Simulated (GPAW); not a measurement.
Computed results, one entry a study.

## How RbBH4 absorbs and reflects light

The structure is orthorhombic, space group C222 (No. 21). Conventional cell: a = 5.134 Å, b = 5.368 Å, c = 3.910 Å, α = 90.00°, β = 90.00°, γ = 90.00°. Nearest to Rb lie 8 H at 2.42 to 2.49 Å and 4 B at 3.23 Å. B has 8 H at 1.12 to 2.90 Å and 4 Rb at 3.23 Å nearest. Nearest to H lie 1 B at 1.12 Å and 4 H at 1.79 to 1.92 Å and 2 Rb at 2.42 to 2.49 Å. Farther neighbours are not listed.

```xyz
6
Lattice="2.5671 -2.6839 0.0000 2.5671 2.6839 0.0000 0.0000 0.0000 3.9098" Properties=species:S:1:pos:R:3 pbc="T T T"
Rb    0.0000    0.0000    0.0000
B     2.5671    0.0000    1.9549
H     3.1884    0.6441    1.2785
H     1.9459   -0.6441    1.2785
H     1.9459    0.6441    2.6313
H     3.1884   -0.6441    2.6313
```

```yaml
method: DFT, LDA, plane-wave PAW (GPAW data sets), scalar-relativistic, RPA, optical limit (and 2 further levels or steps)
program: GPAW 26.7.0
settings_of_one_run: response mesh 8×8×8, line width 0.1 eV, local field cutoff 50 eV, cutoff 450 eV, RPA kernel
cost: 3 runs, 63 s in all on 1 thread of Intel Xeon Platinum 8488C (Sapphire Rapids), shared host (the runs of this entry)
notes: Excitons and phonon-assisted transitions are missing; LDA gaps are as a rule too small, which pulls the onset down and ε∞ up. Distinct maxima of Im ε, read by a parabola through the highest points, lie at 8.51 eV (4.2), 9.21 eV (4.0), 10.35 eV (4.6) and 10.75 eV (4.2) for E ∥ x.
electronic_dielectric_constant_eps_infinity_mean_over_x_y_and_z_by_symmetry_where_fewer_were_run_rpa: 2.89
main_peak_of_im_epsilon_first_axis: 10.3 eV
```

At this level (LDA, RPA) RbBH4 has a mean ε∞ = 2.89 and n = 1.71 at 1550 nm (E ∥ x), and Im ε peaks at 10.3 eV (E ∥ x). On the mesh the gap is 4.89 eV and the least direct gap 5.04 eV, so on this mesh the band edges lie at different points.

[Machine, clock and banner lines and Python warnings are left out of the logs.]

[Logs are printed without paths, hosts, clocks, repeated set-up lines and the standing remarks that a program may print on its own settings, such as how far it seeks lower states.]

[Hosts, paths, dates, database ids (printed as entryN), source tags and the programs' standing remarks are cut or masked in the printed files.]
